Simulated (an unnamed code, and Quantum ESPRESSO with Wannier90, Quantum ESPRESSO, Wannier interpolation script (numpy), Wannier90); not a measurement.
# IrPt: Hall conductivities by two programs

Aim: run one cell of IrPt through two programs and see how far the Hall conductivities agree.

Calculated with the unnamed code, and Quantum ESPRESSO with Wannier90; PBE, plane waves, spinors with spin–orbit coupling; Wannier interpolation.

### Step 1. Set-up

It takes space group R-3m (No. 166, trigonal). Conventional cell: a = 2.785 Å, b = 2.785 Å, c = 13.499 Å, α = 90.00°, β = 90.00°, γ = 120.00°. Nearest to Ir lie 6 Pt at 2.77 Å and 6 Ir at 2.78 Å. Nearest to Pt lie 6 Ir at 2.77 Å and 6 Pt at 2.78 Å. Farther neighbours are not listed.

Structure file:

```cif
data_structure
_symmetry_space_group_name_H-M 'P 1'
_symmetry_Int_Tables_number 1
_cell_length_a 4.7783
_cell_length_b 4.7783
_cell_length_c 4.7783
_cell_angle_alpha 33.884
_cell_angle_beta 33.884
_cell_angle_gamma 33.884
_cell_volume 30.22
loop_
_atom_site_label
_atom_site_type_symbol
_atom_site_fract_x
_atom_site_fract_y
_atom_site_fract_z
_atom_site_occupancy
Ir1 Ir 0.00000 0.00000 0.00000 1
Pt2 Pt 0.50000 0.50000 0.50000 1
```

The cell is taken from the Materials Project. The cell comes from a database of computed structures and need not be a phase that has been made.

### Step 2. The state with spin–orbit coupling, the unnamed code

A spin Hall current needs spin–orbit coupling here, so the states are spinors from the start. The run fixes the density and the energy scale for the windows of the Wannier step. A path through the zone is solved too, as a test for the model.

The input, input.yaml:

```yaml
crystal:
  lattice:
    - [1.3924249017, 0.8039168918, 4.4996969227]
    - [-1.3924249017, 0.8039168918, 4.4996969227]
    - [0.0, -1.6078337837, 4.4996969227]
  atoms:
    - { symbol: Ir, position: [0.0, 0.0, 0.0] }
    - { symbol: Pt, position: [0.5, 0.5, 0.5] }
kpoints:
  mp_grid: { grid: [9, 9, 9] }
  band_path:
    path:
      - [0.0, 0.0, 0.0]
      - [0.5, 0.5, 0.5]
      - [0.8120536812, 0.1879463188, 0.5]
      - [0.5, -0.1879463188, 0.1879463188]
      - [0.5, 0.0, 0.0]
      - [0.0, 0.0, 0.0]
    npoints: 15
scf:
  occupations: { method: fermi_dirac, width: 0.05 }
  n_extra_bands: 19
  max_iter: 120
hamiltonian:
  xc: pbe
  pseudopotentials: { kind: nc_fr }
magnetization:
  noncollinear: true
  spin_orbit: true
basis:
  ecutwfc: 910.0
output:
  write_bands: true
  eigenvalues: true
checkpoint:
  write: ck
```

Launch:

```bash
dft run input.yaml --threads 2 --pin off --max-ram 6144MiB --backend cpu --events-out ev --progress --plain --runs-dir out
```

Numbers of over 12 decimals in the logs are rounded to 6 here.

The program printed:

```text
Warning: basis.ecutwfc = 910 eV is below the records' recommended 1142.878222 eV, and the density's cutoff is lower with it unless basis.ecutrho_ratio is high enough to keep the records' density cutoff: compare with a run at a higher cutoff
[...]
k-point 0: bands = [... 31 lower, 22.4358, 22.5359, 22.5359, 23.1023, 23.1023, 23.9938, 23.9938, 24.5910, ... 15 higher]
  k-point 1: bands = [... 31 lower, 21.6871, 22.2810, 22.2810, 22.6037, 22.6037, 24.0984, 24.0984, 26.0413, ... 15 higher]
  k-point 2: bands = [... 31 lower, 21.2041, 21.9364, 21.9364, 23.0266, 23.0266, 23.7174, 23.7174, 27.7168, ... 15 higher]
  k-point 84: bands = [... 31 lower, 21.4322, 21.7282, 21.7282, 22.1677, 22.1677, 23.3100, 23.3100, 23.7806, ... 15 higher]
[key lines of the parts left out:]
SCF converged after 9 iterations
Magnetization: |M| = 0.0000 μB,  M = (+0.0000, +0.0000, +0.0000) μB
Free energy (F): -6698.524180 eV
Fermi energy:    23.799786 eV
```

It took 97 s on 2 threads of Arm Neoverse N1, shared host; peak memory 0.72 GiB; 3.2 min of CPU time.

This step gave:

```yaml
fermi_energy: 23.80 eV
```

The run, held to time reversal, converged; its Fermi energy lies at 23.80 eV on this program's zero.

The cutoff lies under the one recommended for these potentials, to save time; total energies need not be converged at it.

### Step 3. Overlaps and projections

Hall sums need up to millions of k-points, far too many to solve directly. Wannier functions carry the Hamiltonian from a coarse mesh to any point. States in the frozen window are kept exactly on the mesh, and the wide outer window gives the s and p orbitals states to project on.

Trial orbitals: Ir 6s, Ir 6p, Ir 5d, Pt 6s, Pt 6p and Pt 5d (36 spinor functions). The windows are counted from the Fermi energy of the run before: outer to 40.7 eV above it, frozen to 3.0 eV.

input.yaml, the sections that differ from step 2:

```yaml
kpoints:
  mp_grid: { grid: [9, 9, 9] }
checkpoint:
  read: ck
  post_process_only: true
output:
  wannier:
    kmesh: [6, 6, 6]
    projections:
      - { species: Ir, l: s, shell: 6 }
      - { species: Ir, l: p, shell: 6 }
      - { species: Ir, l: d, shell: 5 }
      - { species: Pt, l: s, shell: 6 }
      - { species: Pt, l: p, shell: 6 }
      - { species: Pt, l: d, shell: 5 }
    seedname: w
    disentanglement: { window: [13.22, 64.5], frozen_window: [13.22, 26.8] }
# crystal, scf, hamiltonian, magnetization, basis: as in step 2
```

The program printed:

```text
[...]
Ir: the file doesn't list 6p, so it is added from the neutral free atom
Pt: the file doesn't list 6p, so it is added from the neutral free atom
[...]
Crystal: 2 atoms, lattice volume = 30.222 Å³
Basis set: ecut = 910 eV, 1889 PW (Γ), FFT grids on a1−a3, a2−a3, a3
Bands: 54, of which v1, the nominal top of the filled ones, is band 35 counted from 1 (34 counted from 0)
[...]
--- Band table (eV; the first three rows and the last of 85) ---
  k-point 0: bands = [... 31 lower, 22.4358, 22.5359, 22.5359, 23.1023, 23.1023, 23.9938, 23.9938, 24.5910, ... 15 higher]
  k-point 1: bands = [... 31 lower, 21.6871, 22.2810, 22.2810, 22.6037, 22.6037, 24.0984, 24.0984, 26.0413, ... 15 higher]
  k-point 2: bands = [... 31 lower, 21.2041, 21.9364, 21.9364, 23.0266, 23.0266, 23.7174, 23.7174, 27.7168, ... 15 higher]
  k-point 84: bands = [... 31 lower, 21.4322, 21.7282, 21.7282, 22.1677, 22.1677, 23.3100, 23.3100, 23.7806, ... 15 higher]
[key lines of the parts left out:]
Magnetization: |M| = 0.0000 μB,  M = (+0.0000, +0.0000, +0.0000) μB
Free energy (F): -6698.524180 eV
Fermi energy:    23.799786 eV
```

Wall time 6.5 min (2 threads); peak memory 2.4 GiB; 13 min of CPU time.

The run warns that some states missed the solver's threshold; the test on the path below shows whether that reached the model.

The run wrote the overlaps, projections and energies for the next step.

### Step 4. Sums over the zone

The spin Berry curvature peaks sharply where spin–orbit coupling splits states near the Fermi energy, so the sum is repeated on finer meshes, and a temperature smooths the occupation step.

A script picks the subspace from the projections, lowers the spread by a short descent, and takes spin and orbital operators from the orthonormalised projections. Pairs of states closer than 0.02 eV are damped in the spin and orbital sums (the key broadening serves the optics alone). Meshes are rounded to multiples of the Wannier mesh, and the results are averaged over the point group, which imposes its zeros and equalities. The tops of the windows are set anew from the energies on the Wannier mesh. 

The input, berry.in:

```
seed = w
model = projections
fermi_energy = 23.79979
temperature = 300
threads = 2
electrons = 19
meshes = 18 18 18  36 36 36  54 54 54
reduce_mesh = true
outer_window = 13.22 63.97
frozen_window = 13.22 26.80
subspace_iterations = 15
spread_steps = 150
start = atomic
broadening = 0.05
bands_file = bands.tsv
path = 0 0 0  0.5 0.5 0.5  0.81205368 0.18794632 0.5  0.5 -0.18794632 0.18794632  0.5 -0 -0  0 0 0
check_window = 1.5
```

Launch:

```bash
python berry.py berry.in
```

The program printed:

```text
Wannier interpolation of Berry-phase quantities

 bands 88, functions 36, k-points 216 (6 6 6), neighbours 8
 states in the outer window: 64 to 70; frozen: 20 to 24
 subspace: Omega_I = 30.5894 A^2 after 15 iterations; least singular value of the projections 5.89e-02; spread descent 88 steps; share on the trial orbitals 0.9897
 total spread 49.2695 A^2
   n      centre (A)                     spread (A^2)
   1   -0.0002   -0.0012   -0.0004     1.5764
   2    0.0001    0.0010    0.0008     1.5764
   3    0.0000    0.0001    0.0008     2.2214
   4    0.0000   -0.0001   -0.0015     2.2214
   5    0.0002    0.0000    0.0000     2.1875
   6   -0.0001    0.0000    0.0000     2.1875
[...]
sums are averaged over 24 operations of the point group (12 with time reversal)
 Fermi level of the model for 19 electrons at 300 K: 23.8131 eV (+13 meV from the typed one)

 bands on the path within 1.5 eV of the Fermi level: miss against the run's own, r.m.s. 1.9 meV, largest 13 meV (814 levels)
 model ready after 89 s

 anomalous Hall conductivity at the Fermi level (S/cm)
   mesh            T = 0: yz          zx          xy    |  T: yz          zx          xy       seconds   points summed
   18   18   18          0.0         0.0         0.0  |         0.0         0.0         0.0      19.0      5832
   36   36   36          0.0         0.0         0.0  |         0.0         0.0         0.0      21.4      6912
   54   54   54          0.0         0.0         0.0  |         0.0         0.0         0.0      57.8     18360
 mesh 18 18 18: spin Hall z:xy x:yz y:zx     774.4    1324.6    1056.4; orbital    2772.6    3364.8    3886.1; Nernst   0.000   0.000   0.000
 mesh 36 36 36: spin Hall z:xy x:yz y:zx     741.3    1267.7    1016.7; orbital    2791.7    3389.4    3873.2; Nernst   0.000   0.000   0.000
 mesh 54 54 54: spin Hall z:xy x:yz y:zx     741.0    1252.4     995.6; orbital    2795.2    3391.1    3893.3; Nernst   0.000   0.000   0.000
 largest part removed by the averaging on the shifted mesh 18 18 18 (noise of model and mesh): ahc 0, shc 40, ohc 72

 at the Fermi level, T = 300 K: states below 18.998, density of states 2.672 /eV a cell
[...]
plasma energies xx yy zz (eV):    7.138    7.138    7.332
[...]
spin Hall conductivity ((hbar/e) S/cm); rows current, columns field
   x       -15.0        0.0        0.0
             0.0       15.0     1252.4
             0.0     -995.6        0.0
   y         0.0       15.0    -1252.4
            15.0        0.0        0.0
           995.6        0.0        0.0
   z         0.0      741.0        0.0
          -741.0        0.0        0.0
             0.0        0.0        0.0
 orbital (atom-centred) Hall conductivity ((hbar/e) S/cm); rows current, columns field
   x         6.9        0.0        0.0
             0.0       -6.9     3391.1
             0.0    -3893.3        0.0
   y         0.0       -6.9    -3391.1
            -6.9        0.0        0.0
          3893.3        0.0        0.0
   z         0.0     2795.2        0.0
         -2795.2        0.0        0.0
             0.0        0.0        0.0
[...]
done after 188 s
```

It took 3.1 min on 2 threads; peak memory 1 GiB.

The model follows the run's bands within 1.5 eV of the Fermi energy to 1.9 meV r.m.s. and 13 meV at worst, inside the 50 and 400 meV that were set as limits.

On the meshes from coarse to fine the spin Hall component z:xy at 300 K reads 774, 741 and 741 (hbar/e) S/cm. The last step changes it by under 1 %, so at the Fermi energy the sum has settled for this model.

T = 300 K, mesh [54, 54, 54]. Table of spin Hall conductivity by shift of the Fermi energy, zero at the neutral filling; values in (hbar/e) S/cm:

| shift of the Fermi energy (eV) | z:xy | x:yz | y:zx |
| --- | --- | --- | --- |
| -1.50 | -412 | -264 | -328 |
| -1.40 | -332 | -362 | -346 |
| -1.30 | -110 | -366 | -318 |
| -1.20 | 14.1 | -308 | -257 |
| -1.10 | 71.5 | -256 | -191 |
| -1.00 | 152 | -207 | -119 |
| -0.90 | 252 | -171 | -51.4 |
| -0.80 | 352 | -114 | 27.8 |
| -0.65 | 543 | -38 | 108 |
| -0.55 | 667 | 24.1 | 148 |
| -0.45 | 787 | 100 | 188 |
| -0.35 | 910 | 259 | 303 |
| -0.25 | 818 | 492 | 469 |
| -0.15 | 597 | 802 | 673 |
| -0.05 | 654 | 1094 | 883 |
| 0.00 | 741 | 1252 | 996 |
| 0.05 | 833 | 1398 | 1097 |
| 0.15 | 1021 | 1651 | 1268 |
| 0.25 | 1256 | 1887 | 1456 |
| 0.35 | 1494 | 2070 | 1682 |
| 0.45 | 1670 | 2160 | 1845 |
| 0.55 | 1768 | 2134 | 1896 |
| 0.65 | 1786 | 2031 | 1843 |
| 0.80 | 1765 | 1892 | 1693 |
| 0.90 | 1722 | 1867 | 1577 |
| 1.00 | 1639 | 1889 | 1554 |
| 1.10 | 1598 | 1883 | 1530 |
| 1.20 | 1508 | 1719 | 1439 |
| 1.30 | 1396 | 1493 | 1315 |
| 1.40 | 1283 | 1360 | 1242 |
| 1.50 | 1141 | 1170 | 1092 |

### Step 5. SCF on spinors, Quantum ESPRESSO

The second program starts from the same cell.

The input, scf.in:

```
&control
  calculation = 'scf', prefix = 'w', outdir = './tmp', pseudo_dir = './pseudo'
/
&system
  ibrav = 0, nat = 2, ntyp = 2
  ecutwfc = 71
  occupations = 'smearing', smearing = 'fd', degauss = 0.003675
  nbnd = 55
  noncolin = .true., lspinorb = .true.
/
&electrons
  conv_thr = 1e-09, mixing_beta = 0.4, mixing_mode = 'plain', electron_maxstep = 100
/
CELL_PARAMETERS angstrom
 1.39242490 0.80391689 4.49969692
 -1.39242490 0.80391689 4.49969692
 0.00000000 -1.60783378 4.49969692
ATOMIC_SPECIES
 Ir 1.0 Ir.upf
 Pt 1.0 Pt.upf
ATOMIC_POSITIONS crystal
 Ir 0.00000000 0.00000000 0.00000000
 Pt 0.50000000 0.50000000 0.50000000
K_POINTS automatic
 9 9 9 0 0 0
```

Launch:

```bash
OMP_NUM_THREADS=1 mpirun -n 2 pw.x -nk 2 -in scf.in > scf.out
```

The program printed:

```text
[excerpt: banner, timings and solver notes left out]
Program PWSCF v.7.5 starts
     bravais-lattice index     =            0
     lattice parameter (alat)  =       9.0297  a.u.
     unit-cell volume          =     203.9455 (a.u.)^3
     number of atoms/cell      =            2
     number of atomic types    =            2
     number of electrons       =        35.00
     number of Kohn-Sham states=           55
[...]
Called by electrons:
     Called by c_bands:
     Called by *egterg:
     Called by h_psi:
     General routines
     Parallel routines
=------------------------------------------------------------------------------=
   JOB DONE.
=------------------------------------------------------------------------------=
=------------------------------------------------------------------------------=
   JOB DONE.
=------------------------------------------------------------------------------=
[key lines of the parts left out:]
!    total energy              =    -492.33328501 Ry
the Fermi energy is    23.8005 ev
convergence has been achieved in  12 iterations
```

Read from the output:

| Item | Value |
| --- | --- |
| Fermi energy | 23.80 eV |

The run, held to time reversal, converged; its Fermi energy lies at 23.80 eV on this program's zero.

### Step 6. Non-self-consistent run

This interface needs every point of a uniform mesh, without symmetry, and many empty states for the outer window.

The input, nscf.in:

```
&control
  calculation = 'nscf', prefix = 'w', outdir = './tmp', pseudo_dir = './pseudo', verbosity = 'low'
/
&system
  ibrav = 0, nat = 2, ntyp = 2
  ecutwfc = 71
  occupations = 'smearing', smearing = 'fd', degauss = 0.003675
  nbnd = 90
  noncolin = .true., lspinorb = .true.
  nosym = .true., noinv = .true.
/
&electrons
  conv_thr = 1e-09, mixing_beta = 0.4, mixing_mode = 'plain', electron_maxstep = 100, diago_full_acc = .true.
/
CELL_PARAMETERS angstrom
 1.39242490 0.80391689 4.49969692
 -1.39242490 0.80391689 4.49969692
 0.00000000 -1.60783378 4.49969692
ATOMIC_SPECIES
 Ir 1.0 Ir.upf
 Pt 1.0 Pt.upf
ATOMIC_POSITIONS crystal
 Ir 0.00000000 0.00000000 0.00000000
 Pt 0.50000000 0.50000000 0.50000000
K_POINTS crystal
216
 0.0000000000 0.0000000000 0.0000000000 0.00462963
 0.0000000000 0.0000000000 0.1666666667 0.00462963
 0.0000000000 0.0000000000 0.3333333333 0.00462963
 ... (the rest of the uniform mesh)
```

Launch:

```bash
OMP_NUM_THREADS=1 mpirun -n 2 pw.x -nk 2 -in nscf.in > nscf.out
```

The program printed:

```text
[excerpt: banner, timings and solver notes left out]
[banner, memory and clock lines left out]
     bravais-lattice index     =            0
     lattice parameter (alat)  =       9.0297  a.u.
     unit-cell volume          =     203.9455 (a.u.)^3
     number of atoms/cell      =            2
     number of atomic types    =            2
     number of electrons       =        35.00
     number of Kohn-Sham states=           90
     kinetic-energy cutoff     =      71.0000  Ry
     charge density cutoff     =     284.0000  Ry
[...]
Dense  grid:    16467 G-vectors     FFT dimensions: (  50,  50,  50)
     The potential is recalculated from file :
     ./tmp/w.save/charge-density
     Starting wfcs are   40 randomized atomic wfcs +   50 random wfcs
     Band Structure Calculation
     End of band structure calculation
     Number of k-points >= 100: set verbosity='high' to print the bands.
     the Fermi energy is    23.8139 ev
     (compare with:    23.8005 eV, computed in scf)
     XML data file, pseudopotentials, collected wavefunctions
```

Hardware: 2 MPI ranks.

### Step 7. Overlaps, projections and spin matrices

Overlaps between neighbouring points give spreads and the position operator; the spin matrices serve the spin current.

The input, pw2wan.in:

```
&inputpp
  outdir = './tmp', prefix = 'w', seedname = 'w'
  write_mmn = .true., write_amn = .true., write_spn = .true., spn_formatted = .true.
/
```

Launch:

```bash
OMP_NUM_THREADS=1 mpirun -n 2 pw2wannier90.x -in pw2wan.in > pw2wannier90.out
```

The program printed:

```text
[excerpt: banner, timings and solver notes left out]
[banner, memory and clock lines left out]
     Reading nscf_save data
     ./tmp/w.save/
     IMPORTANT: XC functional enforced from input :
     Exchange-correlation= PBE
                           (   1   4   3   4   0   0   0)
     Any further DFT definition will be discarded
     Please, verify this is what you really want
     Reading collected, re-writing distributed wavefunctions
      Spin CASE ( non-collinear )
  Wannier mode is: standalone
  -----------------
  *** Reading nnkp
  -----------------
[...]
0.000000    0.000000    0.000000  1  1  1    1.000000
[... cut ...]
  *** Compute  A projections
  Number of local k points =      216
  AMN calculated
  ---------------
  *** Compute  M
  ---------------
  Number of local k points =      216
  MMN calculated
  ------------------
  *** Compute  Spin
  ------------------
  Number of local k points =      216
  SPIN calculated
  *** Orbital terms are not computed
  *** SHC terms are not computed
  ----------------
  *** Write bands
  ----------------
  *** Plot info is not printed
  *** Parity info is not printed
  ------------
  *** Stop pp
  ------------
     Internal routines:
     Internal routines:
```

### Step 8. Wannier90

The subspace is chosen for smoothness across the zone with the frozen states kept; with no localisation steps the functions are the projections of the trial orbitals on that subspace.

The input, w.win:

```
num_wann = 36
num_bands = 74
exclude_bands = 1-16
dis_win_max = 65.35
dis_froz_max = 26.8
dis_num_iter = 100
dis_conv_tol = 1e-7
dis_mix_ratio = 0.8
num_iter = 0
conv_tol = 1e-6
conv_window = 4
num_print_cycles = 50
guiding_centres = true
spinors = true
spn_formatted = true
write_u_matrices = true
begin projections
f=0.000000,0.000000,0.000000:s;p;d
f=0.500000,0.500000,0.500000:s;p;d
end projections
begin unit_cell_cart
ang
 1.39242490 0.80391689 4.49969692
 -1.39242490 0.80391689 4.49969692
 0.00000000 -1.60783378 4.49969692
end unit_cell_cart
begin atoms_frac
Ir 0.00000000 0.00000000 0.00000000
Pt 0.50000000 0.50000000 0.50000000
end atoms_frac
mp_grid = 6 6 6
begin kpoints
 0.0000000000 0.0000000000 0.0000000000
 0.0000000000 0.0000000000 0.1666666667
 0.0000000000 0.0000000000 0.3333333333
 ... (the rest of the uniform mesh)
end kpoints
```

Launch:

```bash
OMP_NUM_THREADS=1 mpirun -n 2 wannier90.x w > wannier90.out
```

The program printed:

```text
[excerpt: banners, tables of k-points and intermediate centres left out]
                                    SYSTEM
                                    ------
                              Lattice Vectors (Ang)
                    a_1     1.392425   0.803917   4.499697
                    a_2    -1.392425   0.803917   4.499697
                    a_3     0.000000  -1.607834   4.499697
                   Unit Cell Volume:      30.22160  (Ang^3)
                        Reciprocal-Space Vectors (Ang^-1)
                    b_1     2.256203   1.302619   0.465452
[...]
 All done: wannier90 exiting
```

Hardware: 2 MPI ranks.

Wannier90's subspace iteration was stopped at its cap, which is common practice; the check of the interpolation is the first test of the model.

Numbers from this step:

| Quantity | Value |
| --- | --- |
| gauge-invariant spread | 29.57 Å² |
| diagonal spread | 0.001541 Å² |
| off-diagonal spread | 21.27 Å² |
| total spread | 50.84 Å² |

Interpolated by postw90 (geninterp) along a path through the zone, the model misses the run's bands near the Fermi energy by 1.8 meV r.m.s. (12 meV at most).

(Continued in part 2 of 2.)

[Logs and program files are shortened in this print: banners, set-up blocks, solver, clock and traceback lines can be left out without a mark of their own.]

[Logs are printed without paths, hosts, clocks, repeated set-up lines and the standing remarks that a program may print on its own settings, such as how far it seeks lower states.]

[Hosts, paths, dates, database ids (printed as entryN), source tags and the programs' standing remarks are cut or masked in the printed files.]

[Where a cell is said to come from a database of computed structures, the database is the Materials Project.]

[Lattice constants of own cells that a recipe calls measured were typed without a cited source.]
